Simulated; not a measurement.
## WO3 (P4/ncc): the gap up the ladder of methods

Wanted: a ladder of band gaps for WO3 (P4/ncc), from density functionals to G0W0.

Main program and level: unnamed code; density functionals, hybrids and G0W0, plane waves, PAW.

## Step 1: Set-up

The structure is tetragonal, space group P4/ncc (No. 130). The conventional cell has a = 5.288 Å, b = 5.288 Å, c = 7.863 Å, α = 90.00°, β = 90.00°, γ = 90.00°. Nearest to W lie 6 O at 1.76 to 2.18 Å. Nearest to O lie 2 W at 1.90 Å. Nearest to O lie 2 W at 1.76 to 2.18 Å. Farther neighbours and most contacts between anions are not listed.

Geometry: measured cell, ions relaxed with PBEsol. The runs that relaxed it are not among those shown. Spin-orbit coupling is left out unless a step names it. The default PAW set here is soft_2. Its files were made with PBE.

## Step 2: LDA on the 4×4×4 mesh

This step: DFT, LDA, plane waves, PAW.

The input, input.yaml:

```yaml
crystal:
  lattice:
    - [5.2885, 0.0, 0.0]
    - [0.0, 5.2885, 0.0]
    - [0.0, 0.0, 7.8626]
  atoms:
    - { symbol: W, position: [0.5, 0.0, 0.282010895] }
    - { symbol: W, position: [0.0, 0.5, 0.217989105] }
    - { symbol: W, position: [0.0, 0.5, 0.717989105] }
    - { symbol: W, position: [0.5, 0.0, 0.782010895] }
    - { symbol: O, position: [0.2211397811, 0.7788602189, 0.25] }
    - { symbol: O, position: [0.7211397811, 0.7211397811, 0.25] }
    - { symbol: O, position: [0.7788602189, 0.2211397811, 0.25] }
    - { symbol: O, position: [0.2788602189, 0.2788602189, 0.25] }
    - { symbol: O, position: [0.2788602189, 0.7211397811, 0.75] }
    - { symbol: O, position: [0.7788602189, 0.7788602189, 0.75] }
    - { symbol: O, position: [0.7211397811, 0.2788602189, 0.75] }
    - { symbol: O, position: [0.2211397811, 0.2211397811, 0.75] }
    - { symbol: O, position: [0.5, 0.0, 0.0052932372] }
    - { symbol: O, position: [0.0, 0.5, 0.4947067628] }
    - { symbol: O, position: [0.0, 0.5, 0.9947067628] }
    - { symbol: O, position: [0.5, 0.0, 0.5052932372] }
kpoints:
  mp_grid: { grid: [4, 4, 4] }
  band_path:
    path:
      - [0.0, 0.0, 0.0]
      - [0.0, 0.5, 0.0]
      - [0.5, 0.5, 0.0]
      - [0.0, 0.0, 0.5]
      - [0.0, 0.5, 0.5]
      - [0.5, 0.5, 0.5]
      - [0.0, 0.0, 0.3]
      - [0.0, 0.0, 0.1]
    npoints: 1
hamiltonian:
  xc: lda
scf:
  occupations: { method: fixed }
  n_extra_bands: 9
output:
  eigenvalues: true
  write_density: true
  write_potential: true
  elf: true
  volumetric_format: npy
```

The run is started by

```
$ dft run input.yaml --threads 3 --pin off --max-ram 92160MiB --backend cuda --events-out ev --progress --plain --runs-dir out --devices 1 --max-vram 13GiB  # rebuilt from the run's record
```

Numbers of over 12 decimals in the logs are rounded to 6 here.

Log:

```text
scf.n_extra_bands = 9 over 64 filled bands (N_el = 128.0): the run solves 73 bands
GPUs: using 1 of 1 available (devices: 1).
Engine: dft, x86_64-unknown-linux-gnu
Pseudopotentials: kind: paw
Pseudopotential: W, paw, valence charge 14, recommended cutoff 420 eV (normal), W.paw
Pseudopotential: O, paw, valence charge 6, recommended cutoff 420 eV (normal), O.paw
Functional definition: SPW92
  exchange = slater_x
  correlation = pw_c
device memory: the entry about to start is reckoned to put 5.3 GiB on a device that reports 39.4 GiB free (of which the cap on the GPU budget leaves the run 13.0 GiB)
GPU FFT provider: cuFFT
GPU libraries: cuBLAS 13.8.2, cuFFT 12.4.0, cuSOLVER 12.3.4
Crystal: 16 atoms, lattice volume = 219.903 Å³
Basis set: ecut = 420 eV, 4291 PW (Γ)
Bands: 73, of which v1, the nominal top of the filled ones, is band 64 counted from 1 (63 counted from 0)
Symmetry: 16 space group operations
Space group: P4/ncc (ITA 130), of the structure as read, at distance tolerance 6.0e-5 Å
k-points: 18 of 64
Non-local potential: W, projectors of the file, l = 0: 3, l = 1: 2, l = 2: 2, l = 3: 1
Non-local potential: O, projectors of the file, l = 0: 2, l = 1: 2, l = 2: 1
PAW form: soft (Blöchl's): semilocal exchange-correlation on the pseudo side does not see the compensation charge
PAW frozen core: W, regenerated for the run's functional, and the local potential with it (the file was generated under x = pbe(κ = 0.804, μ = 0.219515), c = pbe(β = 0.066725))
PAW frozen core: O, regenerated for the run's functional, and the local potential with it (the file was generated under x = pbe(κ = 0.804, μ = 0.219515), c = pbe(β = 0.066725))
PAW one-centre angular grid: W, 590 points (default); XC on 64 Gauss nodes
PAW one-centre angular grid: O, 110 points (default); XC on 64 Gauss nodes
Initial density: superposition of atomic densities (neutral atoms: chi_scale 0, normalization atom), corrected by the library's trained network
Initial wavefunctions: pseudopotential atomic-orbital guess
GPU buffer pool allocated for 69984 grid points (all kernels)
GPU transforms: local potential and band sums: pruned to the plane-wave sphere, on 36×36×54
Functional: x = slater, c = lda
SCF iter   1: F=—  HF=-47187.057476 eV  |F-HF|=—  |Δ(HF+E_count)|=         —  Δρ=1.99e-2  dr2=8.53e-1  ethr=1.77e-3  ⟨swp⟩=4.6  Hψ=4706  notcnv=0  defer=109
preconditioner: auto → Resta (q_TF=auto, 2.493 Å⁻¹)  ε∞=7.1  [insulator: Δε(μ)=0.489 eV  Ē_g=9.965 eV  n_scr=50 (ndim 8)  ℏωp=24.5 eV  f_vac=0.187  ε∞_Penn≈7.1]
SCF iter   2: F=—  HF=-47186.895554 eV  |F-HF|=—  |Δ(HF+E_count)|=   1.62e-1  Δρ=7.37e-3  dr2=8.88e-2  ethr=6.67e-4  ⟨swp⟩=2.0  Hψ=2310  notcnv=0  defer=112
SCF iter   3: F=—  HF=-47186.877942 eV  |F-HF|=—  |Δ(HF+E_count)|=   1.76e-2  Δρ=2.36e-3  dr2=7.73e-3  ethr=6.94e-5  ⟨swp⟩=2.0  Hψ=1958  notcnv=0  defer=120
SCF iter   4: F=—  HF=-47186.876488 eV  |F-HF|=—  |Δ(HF+E_count)|=   1.45e-3  Δρ=1.08e-3  dr2=2.41e-3  ethr=6.04e-6  ⟨swp⟩=2.3  Hψ=2225  notcnv=0  defer=122
SCF iter   5: F=—  HF=-47186.876269 eV  |F-HF|=—  |Δ(HF+E_count)|=   2.18e-4  Δρ=2.49e-4  dr2=1.71e-4  ethr=1.89e-6  ⟨swp⟩=2.0  Hψ=1985  notcnv=0  defer=111
SCF iter   6: F=—  HF=-47186.875684 eV  |F-HF|=—  |Δ(HF+E_count)|=   5.85e-4  Δρ=9.25e-5  dr2=3.78e-5  ethr=1.34e-7  ⟨swp⟩=2.1  Hψ=1967  notcnv=0  defer=53
SCF iter   7: F=—  HF=-47186.876491 eV  |F-HF|=—  |Δ(HF+E_count)|=   8.06e-4  Δρ=3.70e-5  dr2=5.01e-6  ethr=2.95e-8  ⟨swp⟩=2.0  Hψ=1534  notcnv=0  defer=53
SCF iter   8: F=—  HF=-47186.876494 eV  |F-HF|=—  |Δ(HF+E_count)|=   3.36e-6  Δρ=7.07e-6  dr2=1.38e-7  ethr=3.92e-9  ⟨swp⟩=2.1  Hψ=1753  notcnv=0  defer=53
SCF iter   9: F=-47186.876494 eV  HF=-47186.876494 eV  |F-HF|=3.48e-9  |Δ(HF+E_count)|=   1.65e-7  Δρ=1.57e-6  dr2=6.25e-9  ethr=7.81e-11  ⟨swp⟩=9.3  Hψ=3707  notcnv=0
SCF 1 converged in 9 iterations: F = -47186.876494 eV  dr2 = 6.25e-9
[...]
device memory: the entry about to start is reckoned to put 3.8 GiB on a device that reports 43.0 GiB free (of which the cap on the GPU budget leaves the run 13.0 GiB)
NSCF: frozen V_eff on 8 k-points
SCF converged after 9 iterations
Free energy (F): -47186.876494 eV
Harris-Foulkes:  -47186.876494 eV  (|F-HF|=3.48e-9)
Internal energy: -47186.876494 eV  (E = F + TS)
E sigma→0 (E₀):  -47186.876494 eV
Fermi energy:    5.675290 eV
--- Per-component energies (eV) ---
  E_band       = -1430.984614
  E_kinetic    = 3864.712004
  E_local      = -10797.464188  (includes V_loc(G=0)·N_el)
  E_nonlocal   = 612.515370
  E_hartree    = 3948.490278
  E_xc         = -1913.116586
  E_vxc        = -2051.876319  (∫ρ·V_xc dr)
  E_paw        = -34999.644950  (= ΣΔE_a)
  E_vpaw       = -955.882321  (= ΣTr[D̂ρ^β])
  E_aug_tail   = 0.030026  (compensation charges beyond the density's cutoff)
  E_ewald      = -7904.694119
  E_core_change = 2.295670  (= ΣΔE_core)
  E_smearing   = -0.000000  (= −TS)
  E_closure    = -0.000000  (closes the sum)
  Σ components = -47186.876494   (vs F -47186.876494, Δ=0.00e0)
--- Band table (eV; the first three rows and the last of 18) ---
  k-point 0: bands = [... 60 lower, 5.5535, 5.5535, 5.6738, 5.6742, 6.4651, 6.4721, 7.3444, 7.3444, ... 5 higher]
  k-point 1: bands = [... 60 lower, 5.4045, 5.4045, 5.6748, 5.6753, 6.4662, 6.4711, 7.7271, 7.7271, ... 5 higher]
  k-point 2: bands = [... 60 lower, 4.9565, 4.9565, 5.6748, 5.6748, 6.4687, 6.4687, 8.5676, 8.5676, ... 5 higher]
  k-point 17: bands = [... 60 lower, 4.9327, 4.9327, 4.9327, 4.9327, 8.6433, 8.6433, 8.6433, 8.6433, ... 5 higher]
```

It took 7.1 s on 1 × NVIDIA H100 80GB HBM3 (shared by 6 runs) with 3 threads of AMD EPYC 7R13 (Zen 3), shared host; peak memory 0.98 GiB.

The column dr2 measures how far the density is from self-consistency, as an energy; F and HF (Harris–Foulkes) agree once it is small.

This step gave:

* gap: 0.7897 eV
* valence top at: k = (0.000, 0.000, 0.300)
* conduction bottom at: Γ
* least direct gap: 0.7909 eV

Over mesh and listed points the gap is 0.790 eV, from k = (0.000, 0.000, 0.300) to k = Γ. The least direct gap found is 0.791 eV, at k = Γ.

## Step 3: PBEsol on the 4×4×4 mesh

Levels along a band path and on the mesh show where this functional puts the band edges.

This step: DFT, PBEsol, plane waves, PAW.

Changes to input.yaml since step 2:

```diff
@@ -26,15 +26,10 @@
     path:
-      - [0.0, 0.0, 0.0]
-      - [0.0, 0.5, 0.0]
-      - [0.5, 0.5, 0.0]
-      - [0.0, 0.0, 0.5]
-      - [0.0, 0.5, 0.5]
-      - [0.5, 0.5, 0.5]
-      - [0.0, 0.0, 0.3]
-      - [0.0, 0.0, 0.1]
-    npoints: 1
+      - [[0.0, 0.0, 0.0], [0.0, 0.5, 0.0], [0.5, 0.5, 0.0], [0.0, 0.0, 0.0], [0.0, 0.0, 0.5], [0.0, 0.5, 0.5], [0.5, 0.5, 0.5], [0.0, 0.0, 0.5]]
+      - [[0.0, 0.5, 0.0], [0.0, 0.5, 0.5]]
+      - [[0.5, 0.5, 0.0], [0.5, 0.5, 0.5]]
+    npoints: 10
 hamiltonian:
-  xc: lda
+  xc: pbesol
 scf:
-  occupations: { method: fixed }
+  occupations: { method: fermi_dirac, width: 0.02 }
   n_extra_bands: 9
```

Log:

```text
[...]
GPUs: using 1 of 1 available (devices: 1).
[...]
GPU FFT provider: cuFFT
GPU libraries: cuBLAS 13.8.2, cuFFT 12.4.0, cuSOLVER 12.3.4
Crystal: 16 atoms, lattice volume = 219.903 Å³
Basis set: ecut = 420 eV, 4291 PW (Γ)
Bands: 73, of which v1, the nominal top of the filled ones, is band 64 counted from 1 (63 counted from 0)
Symmetry: 16 space group operations
[...]
k-points: 18 of 64
[...]
GPU buffer pool allocated for 69984 grid points (all kernels)
[...]
SCF iter   1: F=—  HF=-47760.995560 eV  |F-HF|=—  |Δ(HF+E_count)|=         —  Δρ=1.73e-2  dr2=5.78e-1  ethr=1.77e-3  ⟨swp⟩=5.8  Hψ=5029  notcnv=0
[...]
SCF iter   8: F=-47760.873228 eV  HF=-47760.873228 eV  |F-HF|=1.06e-7  |Δ(HF+E_count)|=   9.85e-7  Δρ=3.59e-6  dr2=5.17e-8  ethr=7.81e-11  ⟨swp⟩=7.1  Hψ=4131  notcnv=0
SCF 1 converged in 8 iterations: F = -47760.873228 eV  dr2 = 5.17e-8
[...]
NSCF: frozen V_eff on 93 k-points
SCF converged after 8 iterations
Free energy (F): -47760.873228 eV
[...]
Internal energy: -47760.873228 eV  (E = F + TS)
E sigma→0 (E₀):  -47760.873228 eV
Fermi energy:    6.354159 eV
[...]
--- Band table (eV; the first three rows and the last of 18) ---
  k-point 0: bands = [... 60 lower, 5.8094, 5.8094, 5.9345, 5.9347, 6.7690, 6.7773, 7.6439, 7.6439, ... 5 higher]
  k-point 1: bands = [... 60 lower, 5.6608, 5.6608, 5.9350, 5.9360, 6.7703, 6.7762, 8.0248, 8.0248, ... 5 higher]
  k-point 2: bands = [... 60 lower, 5.2160, 5.2160, 5.9353, 5.9353, 6.7733, 6.7733, 8.8624, 8.8624, ... 5 higher]
  k-point 17: bands = [... 60 lower, 5.1926, 5.1926, 5.1926, 5.1926, 8.9385, 8.9385, 8.9385, 8.9385, ... 5 higher]
```

Wall time 11 s (1 × NVIDIA H100 80GB HBM3 (shared by 6 runs) with 3 threads); peak memory 1 GiB.

Numbers from this step:

| Quantity | Value |
| --- | --- |
| filled bands | 64 |
| gap | 0.8329 eV |
| valence top at | k = (0.000, 0.000, 0.300) |
| conduction bottom at | Γ |
| least direct gap | 0.8340 eV |

Over mesh and path the gap is 0.833 eV, from k = (0.000, 0.000, 0.300) to k = Γ. The least direct gap found is 0.834 eV, at k = (0.000, 0.000, 0.100). PBEsol against LDA: 0.833 − 0.790 = +0.043 eV, with the same mesh, files and cutoff, and both edges at the same k points.

## Step 4: PBEsol+SOC on the 4×4×4 mesh

This run has two-component orbitals with spin-orbit coupling.

This step: DFT, PBEsol with spin-orbit coupling, plane waves, PAW.

Changes to input.yaml since step 3:

```diff
@@ -26,6 +26,11 @@
     path:
-      - [[0.0, 0.0, 0.0], [0.0, 0.5, 0.0], [0.5, 0.5, 0.0], [0.0, 0.0, 0.0], [0.0, 0.0, 0.5], [0.0, 0.5, 0.5], [0.5, 0.5, 0.5], [0.0, 0.0, 0.5]]
-      - [[0.0, 0.5, 0.0], [0.0, 0.5, 0.5]]
-      - [[0.5, 0.5, 0.0], [0.5, 0.5, 0.5]]
-    npoints: 10
+      - [0.0, 0.0, 0.0]
+      - [0.0, 0.5, 0.0]
+      - [0.5, 0.5, 0.0]
+      - [0.0, 0.0, 0.5]
+      - [0.0, 0.5, 0.5]
+      - [0.5, 0.5, 0.5]
+      - [0.0, 0.0, 0.3]
+      - [0.0, 0.0, 0.1]
+    npoints: 1
 hamiltonian:
@@ -34,3 +39,6 @@
   occupations: { method: fermi_dirac, width: 0.02 }
-  n_extra_bands: 9
+  n_extra_bands: 18
+magnetization:
+  noncollinear: true
+  spin_orbit: true
 output:
```

Log:

```text
[...]
GPUs: using 1 of 1 available (devices: 1).
[...]
non-collinear run that drives no moment, with spin-orbit: no starting moment large enough to seed its density (crystal.atoms[].spin), no starting occupations that ask for one, no magnetisation constraint and no magnetic field, so the semilocal B_xc is pinned to zero
[...]
GPU FFT provider: cuFFT
[...]
k-point 0: bands = [... 124 lower, 5.9324, 5.9324, 5.9325, 5.9325, 6.7198, 6.7198, 6.7624, 6.7624, ... 14 higher]
  k-point 1: bands = [... 124 lower, 5.9331, 5.9331, 5.9340, 5.9340, 6.7345, 6.7345, 6.7600, 6.7600, ... 14 higher]
  k-point 2: bands = [... 124 lower, 5.9333, 5.9333, 5.9333, 5.9333, 6.7516, 6.7516, 6.7516, 6.7516, ... 14 higher]
  k-point 17: bands = [... 124 lower, 5.1929, 5.1929, 5.1929, 5.1929, 8.9111, 8.9111, 8.9111, 8.9111, ... 14 higher]
[key lines of the parts left out:]
SCF converged after 10 iterations
Magnetization: |M| = 0.0000 μB,  M = (+0.0000, +0.0000, +0.0000) μB
Free energy (F): -47857.353927 eV
Fermi energy:    6.337210 eV
```

Elapsed: 12 s, on 1 × NVIDIA H100 80GB HBM3 (shared by 6 runs) with 3 threads; peak memory 1.5 GiB; 27 s of CPU time.

This step gave:

| Quantity | Value |
| --- | --- |
| gap | 0.7857 eV |
| valence top at | k = (0.000, 0.000, 0.300) |
| conduction bottom at | Γ |
| least direct gap | 0.7873 eV |

Over mesh and listed points the gap is 0.786 eV, from k = (0.000, 0.000, 0.300) to k = Γ. The least direct gap found is 0.787 eV, at k = Γ. PBEsol+SOC against PBEsol: 0.786 − 0.833 = −0.047 eV, with the same mesh, set of files (read in its fully relativistic form for the spin-orbit run) and cutoff, and both edges at the same k points. The spin-orbit run sees mesh and listed points alone, so its gap is an upper bound: the coupling can move an edge off these points, and the change over the zone, its sign included where it is small, is not known.

## Step 5: HSE06 on the 4×4×2 mesh

HSE06 mixes in a quarter of exact exchange at short range.

This step: DFT, HSE06, plane waves, PAW.

Changes to input.yaml since step 4:

```diff
@@ -23,3 +23,3 @@
 kpoints:
-  mp_grid: { grid: [4, 4, 4] }
+  mp_grid: { grid: [4, 4, 2] }
   band_path:
@@ -36,14 +36,7 @@
 hamiltonian:
-  xc: pbesol
+  xc: hse06
 scf:
-  occupations: { method: fermi_dirac, width: 0.02 }
-  n_extra_bands: 18
-magnetization:
-  noncollinear: true
-  spin_orbit: true
+  occupations: { method: fixed }
+  n_extra_bands: 9
 output:
   eigenvalues: true
-  write_density: true
-  write_potential: true
-  elf: true
-  volumetric_format: npy
```

Log:

```text
[...]
GPUs: using 1 of 1 available (devices: 1).
[...]
davidson cushion auto → on  (no smearing: the cushion is to keep the highest requested band from converging to the state above it; pin scf.eigensolver.cushion to override)
[...]
GPU FFT provider: cuFFT
GPU libraries: cuBLAS 13.8.2, cuFFT 12.4.0, cuSOLVER 12.3.4
Crystal: 16 atoms, lattice volume = 219.903 Å³
Basis set: ecut = 420 eV, 4291 PW (Γ)
[...]
E sigma→0 (E₀):  -48352.864771 eV
Fermi energy:    4.985397 eV
[...]
--- Band table (eV; the first three rows and the last of 12) ---
  k-point 0: bands = [... 60 lower, 4.8485, 4.8485, 4.9844, 4.9854, 7.0043, 7.0161, 7.9195, 7.9195, ... 5 higher]
  k-point 1: bands = [... 60 lower, 4.2212, 4.2212, 4.9854, 4.9854, 7.0103, 7.0103, 9.2042, 9.2042, ... 5 higher]
  k-point 2: bands = [... 60 lower, 4.6914, 4.7870, 4.7871, 4.7920, 8.1592, 8.2024, 8.4522, 8.6240, ... 5 higher]
  k-point 11: bands = [... 60 lower, 4.1744, 4.1744, 4.1744, 4.1744, 9.2899, 9.2899, 9.2899, 9.2899, ... 5 higher]
[key lines of the parts left out:]
Free energy (F): -48352.864771 eV
```

Wall time 53 s (1 × NVIDIA H100 80GB HBM3 (shared by 6 runs) with 3 threads); peak memory 1.7 GiB.

This step gave:

* gap: 2.018 eV
* valence top at: k = (0.000, 0.000, 0.300)
* conduction bottom at: Γ
* least direct gap: 2.019 eV
* exact-exchange fraction: 0.25

Over mesh and listed points the gap is 2.018 eV, from k = (0.000, 0.000, 0.300) to k = Γ, and equal within 1 meV to the least direct gap at k = (0.000, 0.000, 0.100). HSE06 against PBEsol: 2.018 − 0.833 = +1.185 eV. The runs also differ in mesh (4×4×4 and 4×4×2), so how much of this comes from the functional alone is not known.

## Step 6: PBE0 on the 4×4×2 mesh

PBE0 mixes in a quarter of exact exchange at all distances.

This step: DFT, PBE0, plane waves, PAW.

Changes to input.yaml since step 5:

```diff
@@ -36,3 +36,3 @@
 hamiltonian:
-  xc: hse06
+  xc: pbe0
 scf:
```

Log:

```text
[...]
GPUs: using 1 of 1 available (devices: 1).
[...]
GPU FFT provider: cuFFT
GPU libraries: cuBLAS 13.8.2, cuFFT 12.4.0, cuSOLVER 12.3.4
Crystal: 16 atoms, lattice volume = 219.903 Å³
Basis set: ecut = 420 eV, 4291 PW (Γ)
Bands: 73, of which v1, the nominal top of the filled ones, is band 64 counted from 1 (63 counted from 0)
Symmetry: 16 space group operations
[...]
k-points: 12 of 32
[...]
E sigma→0 (E₀):  -48343.997446 eV
Fermi energy:    4.590775 eV
[...]
--- Band table (eV; the first three rows and the last of 12) ---
  k-point 0: bands = [... 60 lower, 4.4567, 4.4567, 4.5901, 4.5906, 7.3385, 7.3513, 8.2707, 8.2707, ... 5 higher]
  k-point 1: bands = [... 60 lower, 3.8334, 3.8334, 4.5908, 4.5908, 7.3450, 7.3450, 9.5766, 9.5766, ... 5 higher]
  k-point 2: bands = [... 60 lower, 4.2992, 4.3950, 4.3958, 4.4001, 8.5169, 8.5609, 8.8136, 8.9890, ... 5 higher]
  k-point 11: bands = [... 60 lower, 3.7801, 3.7801, 3.7801, 3.7801, 9.6639, 9.6639, 9.6639, 9.6639, ... 5 higher]
[key lines of the parts left out:]
Free energy (F): -48343.997446 eV
```

The job ended after 50 s (1 × NVIDIA H100 80GB HBM3 (shared by 6 runs) with 3 threads; peak memory 1.6 GiB).

Numbers from this step:

```
gap                     : 2.747 eV
valence top at          : k = (0.000, 0.000, 0.300)
conduction bottom at    : Γ
least direct gap        : 2.748 eV
exact-exchange fraction : 0.25
```

Over mesh and listed points the gap is 2.747 eV, from k = (0.000, 0.000, 0.300) to k = Γ, and equal within 1 meV to the least direct gap at k = (0.000, 0.000, 0.100). PBE0 against HSE06: 2.747 − 2.018 = +0.729 eV, with the same mesh, files and cutoff, and both edges at the same k points.

[end of part 1 of 2]

[Paths, hosts, dates, memory and timing lines, banners, echoed tables and standing remarks are left out of the program output.]

[Logs are printed without paths, hosts, clocks, repeated set-up lines and the standing remarks that a program may print on its own settings, such as how far it seeks lower states.]

[Runs of the session that timed out or met a known fault of the program may be left out.]

[Cells called generated may have been cut or substituted from an entry of the Crystallography Open Database or the Materials Project.]

[Hosts, paths, dates, database ids (printed as entryN), source tags and the programs' standing remarks are cut or masked in the printed files.]

[Where an RPA ε∞ is given, it is that of the G0W0 mesh and is not shown converged in it. Names of k-points follow the symmetry that the program found, which can be lower than the space group named. Band edges on a path are those of the sampled points; other points can move an edge, and change direct to indirect where valleys lie close.]

[Hybrid gaps are those of their k-mesh and are not shown converged in it.]
